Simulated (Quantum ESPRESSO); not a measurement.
# LiH (Fm-3m): what a setting does to the phonons, part 7 of 8

Which settings are enough for the phonons of LiH (Fm-3m)?

Quantum ESPRESSO 7.5; DFT LDA, scalar-relativistic, plane waves, PseudoDojo norm-conserving pseudopotentials.

So far. Step 44 (The series together: ecutrho/ecutwfc): The optical modes lie up to 0.0 cm⁻¹ from the reference run of the series, and 0.00 cm⁻¹ in the run next to it. These are the frequencies of ph.x before the sum rule. Step 52 (Zone-centre response, conv_thr 1e-10 Ry): The highest optical mode without the LO-TO term lies at 647.5 cm⁻¹, -0.1 from the run before; 19 response iterations. The relaxed cell has a = 3.909 Å (conventional setting).

The database entry behind the starting cell differs from later determinations by our own check (the deuteride, about 0.2 % short), so it need not match the best structure at ambient conditions.

## Step 53: Ground state, conv_thr 1e-12 Ry

scf.in reads:

```
&control
   calculation = 'scf'
   prefix = 'x'
   outdir = './tmp'
   pseudo_dir = './pseudo'
   tprnfor = .true.
   tstress = .true.
/
&system
   ibrav = 0
   nat = 2
   ntyp = 2
   ecutwfc = 74.0
   occupations = 'fixed'
   nbnd = 4
/
&electrons
   conv_thr = 1.0d-12
   mixing_beta = 0.7
   electron_maxstep = 100
/
ATOMIC_SPECIES
 Li      6.9400  Li.upf
 H       1.0080  H.upf
CELL_PARAMETERS angstrom
    -1.954647871    0.000000000    1.954647871
     0.000000000    1.954647871    1.954647871
    -1.954647871    1.954647871    0.000000000
ATOMIC_POSITIONS crystal
 Li     0.000000000   0.000000000   0.000000000
 H      0.500000000   0.500000000   0.500000000
K_POINTS automatic
 12 12 12 0 0 0
```

Launch:

```console
> OMP_NUM_THREADS=1 mpirun -n 4 pw.x -nk 4 -in scf.in > scf.out
```

The program printed:

```text
[banners, grids, parts of the stress and lines that vanish by symmetry left out]
[banner, memory and clock lines left out]
Program PWSCF v.7.5

[...]
kinetic-energy cutoff     =      74.0000  Ry
     charge density cutoff     =     296.0000  Ry
     scf convergence threshold =      1.0E-12
[...]
Exchange-correlation= SLA  PW   NOGX NOGC
                           (   1   4   0   0   0   0   0)
[...]
48 Sym. Ops., with inversion, found
[...]
number of k points=    72
[...]
End of self-consistent calculation
[...]
highest occupied, lowest unoccupied level (ev):     1.0406    3.5849
!    total energy              =     -15.45007258 Ry
[...]
convergence has been achieved in   8 iterations
[...]
atom    1 type  1   force =     0.00000000   -0.00000000   -0.00000000
     atom    2 type  2   force =    -0.00000000    0.00000000    0.00000000
     Total force =     0.000000     Total SCF correction =     0.000000
[...]
total   stress  (Ry/bohr**3)                   (kbar)     P=       -0.43
[...]
XML data file, charge density, pseudopotentials, collected wavefunctions
```

Elapsed: 1.8 s, on 4 MPI ranks of Arm Neoverse V1, shared host.

## Step 54: Linear response at Γ, conv_thr 1e-12 Ry

It starts from a fresh copy of the ground state of step 53.

ph.in reads:

```
phonons
&inputph
   prefix = 'x'
   outdir = './tmp'
   fildyn = 's.dyn'
   tr2_ph = 1.0d-18
   epsil = .true.
/
0.000000000000 0.000000000000 0.000000000000
```

Launch:

```console
> OMP_NUM_THREADS=1 mpirun -n 4 ph.x -nk 4 -in ph.in > ph.out
```

The program printed:

```text
[banners, grids, parts of the stress and lines that vanish by symmetry left out]
[banner, memory and clock lines left out]
Program PHONON v.7.5

[...]
Exchange-correlation= PW
                           (   1   4   0   0   0   0   0)
[...]
kinetic-energy cut-off    =      74.0000  Ry
     charge density cut-off    =     296.0000  Ry
     convergence threshold     =      1.0E-18
[...]
Exchange-correlation= PW
                           (   1   4   0   0   0   0   0)
[...]
q = (   0.0000000   0.0000000   0.0000000 )
     49 Sym.Ops. (with q -> -q+G )
     G cutoff =  204.5958  (   8657 G-vectors)     FFT grid: ( 30, 30, 30)
     number of k points=    72
[...]
Mode symmetry, O_h (m-3m)  point group:
[...]
Dielectric constant
[...]
End of electric fields calculation
          Dielectric constant in cartesian axis
          (       5.009671489       0.000000000      -0.000000000 )
[...]
Ey  (       -0.00000        1.02671        0.00000 )
      Ez  (       -0.00000        0.00000        1.02671 )
           atom    2  H     Mean Z*:       -1.02746
      Ex  (       -1.02746        0.00000        0.00000 )
      Ey  (        0.00000       -1.02746       -0.00000 )
      Ez  (        0.00000       -0.00000       -1.02746 )
          Effective charges Sum: Mean:       -0.00075
[...]
Effective charges (d Force / dE) in cartesian axis with asr applied:
           atom    1  Li    Mean Z*:        1.02709
[...]
atom    2  H     Mean Z*:       -1.02709
[...]
q = (    0.000000000   0.000000000   0.000000000 )
[...]
freq (    1) =       0.032737 [THz] =       1.091984 [cm-1]
     freq (    2) =       0.032737 [THz] =       1.091984 [cm-1]
     freq (    3) =       0.032737 [THz] =       1.091984 [cm-1]
     freq (    4) =      19.411655 [THz] =     647.503105 [cm-1]
     freq (    5) =      19.411655 [THz] =     647.503105 [cm-1]
     freq (    6) =      19.411655 [THz] =     647.503105 [cm-1]
[...]
Mode symmetry, O_h (m-3m)  point group:
     freq (   1-   3) =          1.1  [cm-1]   --> T_1u G_15  G_4- I
     freq (   4-   6) =        647.5  [cm-1]   --> T_1u G_15  G_4- I
```

Wall time 13 s (4 MPI ranks); 52 s of CPU time.

The highest optical mode without the LO-TO term lies at 647.5 cm⁻¹, -0.0 from the run before; 19 response iterations.

## Step 55: The series together: conv_thr

No sum rule. Series, by row:

| conv_thr (Ry) | mode 1 (cm⁻¹) | mode 2 (cm⁻¹) | mode 3 (cm⁻¹) | mode 4 (cm⁻¹) | mode 5 (cm⁻¹) | mode 6 (cm⁻¹) | mean ε∞ | pressure (GPa) | CPU time (s) |
| --- | --- | --- | --- | --- | --- | --- | --- | --- | --- |
| 1.00e-4 | 110.4 | 110.4 | 110.4 | 648 | 648 | 648 | 5.016 | 0.01 | 57.2 |
| 1.00e-6 | -48.42 | -48.42 | -48.42 | 650.4 | 650.4 | 650.4 | 5.006 | -0.04 | 58.2 |
| 1.00e-8 | -19.2 | -19.2 | -19.2 | 647.6 | 647.6 | 647.6 | 5.01 | -0.05 | 58.1 |
| 1.00e-10 | 9.63 | 9.63 | 9.63 | 647.5 | 647.5 | 647.5 | 5.01 | -0.04 | 59 |
| 1.00e-12 | 1.09 | 1.09 | 1.09 | 647.5 | 647.5 | 647.5 | 5.01 | -0.04 | 58.8 |

Shifts of the modes along the series. The frequency less that of the tightest run, optical mode 1 by log10 conv_thr:

| log10 conv_thr | frequency less that of the tightest run, optical mode 1 (cm⁻¹) |
| --- | --- |
| -12.00 | 0 |
| -10.00 | 0.01 |
| -8.00 | 0.1 |
| -6.00 | 2.85 |
| -4.00 | 0.5 |

The optical modes lie up to 2.9 cm⁻¹ from the reference run of the series, and 0.01 cm⁻¹ in the run next to it. These are the frequencies of ph.x before the sum rule.

## Step 56: Zone-centre response, tr2_ph 1e-08

tr2_ph bounds the squared change of the induced potential; errors in the frequencies go with its root.

It starts from a fresh copy of the ground state of step 53.

Edit ph.in of step 54 so:

```diff
@@ -5,3 +5,3 @@
    fildyn = 's.dyn'
-   tr2_ph = 1.0d-18
+   tr2_ph = 1.0d-08
    epsil = .true.
```

The program printed:

```text
[banners, grids, parts of the stress and lines that vanish by symmetry left out]
[banner, memory and clock lines left out]
Program PHONON v.7.5

[...]
Exchange-correlation= PW
                           (   1   4   0   0   0   0   0)
[...]
kinetic-energy cut-off    =      74.0000  Ry
     charge density cut-off    =     296.0000  Ry
     convergence threshold     =      1.0E-08
[...]
Exchange-correlation= PW
                           (   1   4   0   0   0   0   0)
[...]
q = (   0.0000000   0.0000000   0.0000000 )
     49 Sym.Ops. (with q -> -q+G )
     G cutoff =  204.5958  (   8657 G-vectors)     FFT grid: ( 30, 30, 30)
     number of k points=    72
[...]
Mode symmetry, O_h (m-3m)  point group:
[...]
Dielectric constant
[...]
End of electric fields calculation
          Dielectric constant in cartesian axis
          (       5.035712378       0.000000000      -0.000000000 )
[...]
Ey  (       -0.00000        1.04558       -0.00000 )
      Ez  (       -0.00000       -0.00000        1.04558 )
           atom    2  H     Mean Z*:       -1.10142
      Ex  (       -1.10142        0.00000        0.00000 )
      Ey  (        0.00000       -1.10142       -0.00000 )
      Ez  (        0.00000       -0.00000       -1.10142 )
          Effective charges Sum: Mean:       -0.05584
[...]
Effective charges (d Force / dE) in cartesian axis with asr applied:
           atom    1  Li    Mean Z*:        1.07350
[...]
atom    2  H     Mean Z*:       -1.07350
[...]
q = (    0.000000000   0.000000000   0.000000000 )
[...]
freq (    1) =     -42.069594 [THz] =   -1403.290615 [cm-1]
     freq (    2) =     -42.069594 [THz] =   -1403.290615 [cm-1]
     freq (    3) =     -42.069594 [THz] =   -1403.290615 [cm-1]
     freq (    4) =      11.588421 [THz] =     386.548107 [cm-1]
     freq (    5) =      11.588421 [THz] =     386.548107 [cm-1]
     freq (    6) =      11.588421 [THz] =     386.548107 [cm-1]
[...]
Mode symmetry, O_h (m-3m)  point group:
     freq (   1-   3) =      -1403.3  [cm-1]   --> T_1u G_15  G_4- I
     freq (   4-   6) =        386.5  [cm-1]   --> T_1u G_15  G_4- I
```

Elapsed: 5.2 s, on 4 MPI ranks; 21 s of CPU time.

## Step 57: Linear response at Γ, tr2_ph 1e-10

It starts from a fresh copy of the ground state of step 53.

Edit ph.in of step 56 so:

```diff
@@ -5,3 +5,3 @@
    fildyn = 's.dyn'
-   tr2_ph = 1.0d-08
+   tr2_ph = 1.0d-10
    epsil = .true.
```

The program printed:

```text
[banners, grids, parts of the stress and lines that vanish by symmetry left out]
[banner, memory and clock lines left out]
Program PHONON v.7.5

[...]
Exchange-correlation= PW
                           (   1   4   0   0   0   0   0)
[...]
kinetic-energy cut-off    =      74.0000  Ry
     charge density cut-off    =     296.0000  Ry
     convergence threshold     =      1.0E-10
[...]
Exchange-correlation= PW
                           (   1   4   0   0   0   0   0)
[...]
q = (   0.0000000   0.0000000   0.0000000 )
     49 Sym.Ops. (with q -> -q+G )
     G cutoff =  204.5958  (   8657 G-vectors)     FFT grid: ( 30, 30, 30)
     number of k points=    72
[...]
Mode symmetry, O_h (m-3m)  point group:
[...]
Dielectric constant
[...]
End of electric fields calculation
          Dielectric constant in cartesian axis
          (       5.008739104      -0.000000000      -0.000000000 )
[...]
Ey  (       -0.00000        1.01382        0.00000 )
      Ez  (       -0.00000        0.00000        1.01382 )
           atom    2  H     Mean Z*:       -1.02791
      Ex  (       -1.02791        0.00000       -0.00000 )
      Ey  (        0.00000       -1.02791       -0.00000 )
      Ez  (       -0.00000       -0.00000       -1.02791 )
          Effective charges Sum: Mean:       -0.01409
[...]
Effective charges (d Force / dE) in cartesian axis with asr applied:
           atom    1  Li    Mean Z*:        1.02086
[...]
atom    2  H     Mean Z*:       -1.02086
[...]
q = (    0.000000000   0.000000000   0.000000000 )
[...]
freq (    1) =      -5.425015 [THz] =    -180.959032 [cm-1]
     freq (    2) =      -5.425015 [THz] =    -180.959032 [cm-1]
     freq (    3) =      -5.425015 [THz] =    -180.959032 [cm-1]
     freq (    4) =      20.099839 [THz] =     670.458448 [cm-1]
     freq (    5) =      20.099839 [THz] =     670.458448 [cm-1]
     freq (    6) =      20.099839 [THz] =     670.458448 [cm-1]
[...]
Mode symmetry, O_h (m-3m)  point group:
     freq (   1-   3) =       -181.0  [cm-1]   --> T_1u G_15  G_4- I
     freq (   4-   6) =        670.5  [cm-1]   --> T_1u G_15  G_4- I
```

Wall time 7 s (4 MPI ranks); 28 s of CPU time.

## Step 58: Linear response at Γ, tr2_ph 1e-12

It starts from a fresh copy of the ground state of step 53.

Edit ph.in of step 57 so:

```diff
@@ -5,3 +5,3 @@
    fildyn = 's.dyn'
-   tr2_ph = 1.0d-10
+   tr2_ph = 1.0d-12
    epsil = .true.
```

The program printed:

```text
[banners, grids, parts of the stress and lines that vanish by symmetry left out]
[banner, memory and clock lines left out]
Program PHONON v.7.5

[...]
Exchange-correlation= PW
                           (   1   4   0   0   0   0   0)
[...]
kinetic-energy cut-off    =      74.0000  Ry
     charge density cut-off    =     296.0000  Ry
     convergence threshold     =      1.0E-12
[...]
Exchange-correlation= PW
                           (   1   4   0   0   0   0   0)
[...]
q = (   0.0000000   0.0000000   0.0000000 )
     49 Sym.Ops. (with q -> -q+G )
     G cutoff =  204.5958  (   8657 G-vectors)     FFT grid: ( 30, 30, 30)
     number of k points=    72
[...]
Mode symmetry, O_h (m-3m)  point group:
[...]
Dielectric constant
[...]
End of electric fields calculation
          Dielectric constant in cartesian axis
          (       5.009580532       0.000000000       0.000000000 )
[...]
Ey  (        0.00000        1.02853        0.00000 )
      Ez  (       -0.00000        0.00000        1.02853 )
           atom    2  H     Mean Z*:       -1.02735
      Ex  (       -1.02735        0.00000       -0.00000 )
      Ey  (        0.00000       -1.02735        0.00000 )
      Ez  (       -0.00000       -0.00000       -1.02735 )
          Effective charges Sum: Mean:        0.00119
[...]
Effective charges (d Force / dE) in cartesian axis with asr applied:
           atom    1  Li    Mean Z*:        1.02794
[...]
atom    2  H     Mean Z*:       -1.02794
[...]
q = (    0.000000000   0.000000000   0.000000000 )
[...]
freq (    1) =      -2.597600 [THz] =     -86.646606 [cm-1]
     freq (    2) =      -2.597600 [THz] =     -86.646606 [cm-1]
     freq (    3) =      -2.597600 [THz] =     -86.646606 [cm-1]
     freq (    4) =      19.846274 [THz] =     662.000457 [cm-1]
     freq (    5) =      19.846274 [THz] =     662.000457 [cm-1]
     freq (    6) =      19.846274 [THz] =     662.000457 [cm-1]
[...]
Mode symmetry, O_h (m-3m)  point group:
     freq (   1-   3) =        -86.6  [cm-1]   --> T_1u G_15  G_4- I
     freq (   4-   6) =        662.0  [cm-1]   --> T_1u G_15  G_4- I
```

Run time: 8.1 s. Hardware: 4 MPI ranks; 32 s of CPU time.

## Step 59: Zone-centre response, tr2_ph 1e-14

It starts from a fresh copy of the ground state of step 53.

Edit ph.in of step 58 so:

```diff
@@ -5,3 +5,3 @@
    fildyn = 's.dyn'
-   tr2_ph = 1.0d-12
+   tr2_ph = 1.0d-14
    epsil = .true.
```

The program printed:

```text
[banners, grids, parts of the stress and lines that vanish by symmetry left out]
[banner, memory and clock lines left out]
Program PHONON v.7.5

[...]
Exchange-correlation= PW
                           (   1   4   0   0   0   0   0)
[...]
kinetic-energy cut-off    =      74.0000  Ry
     charge density cut-off    =     296.0000  Ry
     convergence threshold     =      1.0E-14
[...]
Exchange-correlation= PW
                           (   1   4   0   0   0   0   0)
[...]
q = (   0.0000000   0.0000000   0.0000000 )
     49 Sym.Ops. (with q -> -q+G )
     G cutoff =  204.5958  (   8657 G-vectors)     FFT grid: ( 30, 30, 30)
     number of k points=    72
[...]
Mode symmetry, O_h (m-3m)  point group:
[...]
Dielectric constant
[...]
End of electric fields calculation
          Dielectric constant in cartesian axis
          (       5.009668340       0.000000000       0.000000000 )
[...]
Ey  (        0.00000        1.02678       -0.00000 )
      Ez  (        0.00000       -0.00000        1.02678 )
           atom    2  H     Mean Z*:       -1.02746
      Ex  (       -1.02746        0.00000        0.00000 )
      Ey  (        0.00000       -1.02746       -0.00000 )
      Ez  (        0.00000       -0.00000       -1.02746 )
          Effective charges Sum: Mean:       -0.00068
[...]
Effective charges (d Force / dE) in cartesian axis with asr applied:
           atom    1  Li    Mean Z*:        1.02712
[...]
atom    2  H     Mean Z*:       -1.02712
[...]
q = (    0.000000000   0.000000000   0.000000000 )
[...]
freq (    1) =       1.183148 [THz] =      39.465581 [cm-1]
     freq (    2) =       1.183148 [THz] =      39.465581 [cm-1]
     freq (    3) =       1.183148 [THz] =      39.465581 [cm-1]
     freq (    4) =      19.410510 [THz] =     647.464907 [cm-1]
     freq (    5) =      19.410510 [THz] =     647.464907 [cm-1]
     freq (    6) =      19.410510 [THz] =     647.464907 [cm-1]
[...]
Mode symmetry, O_h (m-3m)  point group:
     freq (   1-   3) =         39.5  [cm-1]   --> T_1u G_15  G_4- I
     freq (   4-   6) =        647.5  [cm-1]   --> T_1u G_15  G_4- I
```

The job ended after 10 s (4 MPI ranks; 40 s of CPU time).

## Step 60: Linear response at Γ, tr2_ph 1e-16

It starts from a fresh copy of the ground state of step 53.

Edit ph.in of step 59 so:

```diff
@@ -5,3 +5,3 @@
    fildyn = 's.dyn'
-   tr2_ph = 1.0d-14
+   tr2_ph = 1.0d-16
    epsil = .true.
```

The program printed:

```text
[banners, grids, parts of the stress and lines that vanish by symmetry left out]
[banner, memory and clock lines left out]
Program PHONON v.7.5

[...]
Exchange-correlation= PW
                           (   1   4   0   0   0   0   0)
[...]
kinetic-energy cut-off    =      74.0000  Ry
     charge density cut-off    =     296.0000  Ry
     convergence threshold     =      1.0E-16
[...]
Exchange-correlation= PW
                           (   1   4   0   0   0   0   0)
[...]
q = (   0.0000000   0.0000000   0.0000000 )
     49 Sym.Ops. (with q -> -q+G )
     G cutoff =  204.5958  (   8657 G-vectors)     FFT grid: ( 30, 30, 30)
     number of k points=    72
[...]
Mode symmetry, O_h (m-3m)  point group:
[...]
Dielectric constant
[...]
End of electric fields calculation
          Dielectric constant in cartesian axis
          (       5.009668340       0.000000000       0.000000000 )
[...]
Ey  (        0.00000        1.02678       -0.00000 )
      Ez  (        0.00000       -0.00000        1.02678 )
           atom    2  H     Mean Z*:       -1.02746
      Ex  (       -1.02746        0.00000        0.00000 )
      Ey  (        0.00000       -1.02746       -0.00000 )
      Ez  (        0.00000       -0.00000       -1.02746 )
          Effective charges Sum: Mean:       -0.00068
[...]
Effective charges (d Force / dE) in cartesian axis with asr applied:
           atom    1  Li    Mean Z*:        1.02712
[...]
atom    2  H     Mean Z*:       -1.02712
[...]
q = (    0.000000000   0.000000000   0.000000000 )
[...]
freq (    1) =       0.175844 [THz] =       5.865536 [cm-1]
     freq (    2) =       0.175844 [THz] =       5.865536 [cm-1]
     freq (    3) =       0.175844 [THz] =       5.865536 [cm-1]
     freq (    4) =      19.413675 [THz] =     647.570496 [cm-1]
     freq (    5) =      19.413675 [THz] =     647.570496 [cm-1]
     freq (    6) =      19.413675 [THz] =     647.570496 [cm-1]
[...]
Mode symmetry, O_h (m-3m)  point group:
     freq (   1-   3) =          5.9  [cm-1]   --> T_1u G_15  G_4- I
     freq (   4-   6) =        647.6  [cm-1]   --> T_1u G_15  G_4- I
```

Wall time 13 s (4 MPI ranks); 53 s of CPU time.

The highest optical mode without the LO-TO term lies at 647.6 cm⁻¹, +0.1 from the run before; 16 response iterations.

## Step 61: Linear response at Γ, tr2_ph 1e-18

It starts from a fresh copy of the ground state of step 53.

Edit ph.in of step 60 so:

```diff
@@ -5,3 +5,3 @@
    fildyn = 's.dyn'
-   tr2_ph = 1.0d-16
+   tr2_ph = 1.0d-18
    epsil = .true.
```

The program printed:

```text
[banners, grids, parts of the stress and lines that vanish by symmetry left out]
[banner, memory and clock lines left out]
Program PHONON v.7.5

[...]
Exchange-correlation= PW
                           (   1   4   0   0   0   0   0)
[...]
kinetic-energy cut-off    =      74.0000  Ry
     charge density cut-off    =     296.0000  Ry
     convergence threshold     =      1.0E-18
[...]
Exchange-correlation= PW
                           (   1   4   0   0   0   0   0)
[...]
q = (   0.0000000   0.0000000   0.0000000 )
     49 Sym.Ops. (with q -> -q+G )
     G cutoff =  204.5958  (   8657 G-vectors)     FFT grid: ( 30, 30, 30)
     number of k points=    72
[...]
Mode symmetry, O_h (m-3m)  point group:
[...]
Dielectric constant
[...]
End of electric fields calculation
          Dielectric constant in cartesian axis
          (       5.009671489       0.000000000      -0.000000000 )
[...]
Ey  (       -0.00000        1.02671        0.00000 )
      Ez  (       -0.00000        0.00000        1.02671 )
           atom    2  H     Mean Z*:       -1.02746
      Ex  (       -1.02746        0.00000        0.00000 )
      Ey  (        0.00000       -1.02746       -0.00000 )
      Ez  (        0.00000       -0.00000       -1.02746 )
          Effective charges Sum: Mean:       -0.00075
[...]
Effective charges (d Force / dE) in cartesian axis with asr applied:
           atom    1  Li    Mean Z*:        1.02709
[...]
atom    2  H     Mean Z*:       -1.02709
[...]
q = (    0.000000000   0.000000000   0.000000000 )
[...]
freq (    1) =       0.032737 [THz] =       1.091984 [cm-1]
     freq (    2) =       0.032737 [THz] =       1.091984 [cm-1]
     freq (    3) =       0.032737 [THz] =       1.091984 [cm-1]
     freq (    4) =      19.411655 [THz] =     647.503105 [cm-1]
     freq (    5) =      19.411655 [THz] =     647.503105 [cm-1]
     freq (    6) =      19.411655 [THz] =     647.503105 [cm-1]
[...]
Mode symmetry, O_h (m-3m)  point group:
     freq (   1-   3) =          1.1  [cm-1]   --> T_1u G_15  G_4- I
     freq (   4-   6) =        647.5  [cm-1]   --> T_1u G_15  G_4- I
```

Elapsed: 14 s, on 4 MPI ranks.

The highest optical mode without the LO-TO term lies at 647.5 cm⁻¹, -0.1 from the run before; 19 response iterations.

[end of part 7 of 8]

[Host names and launcher messages were left out of these logs when they were recorded.]

[Logs are printed without paths, hosts, clocks, repeated set-up lines and the standing remarks that a program may print on its own settings, such as how far it seeks lower states.]

[Hosts, paths, dates, database ids (printed as entryN), source tags and the programs' standing remarks are cut or masked in the printed files.]
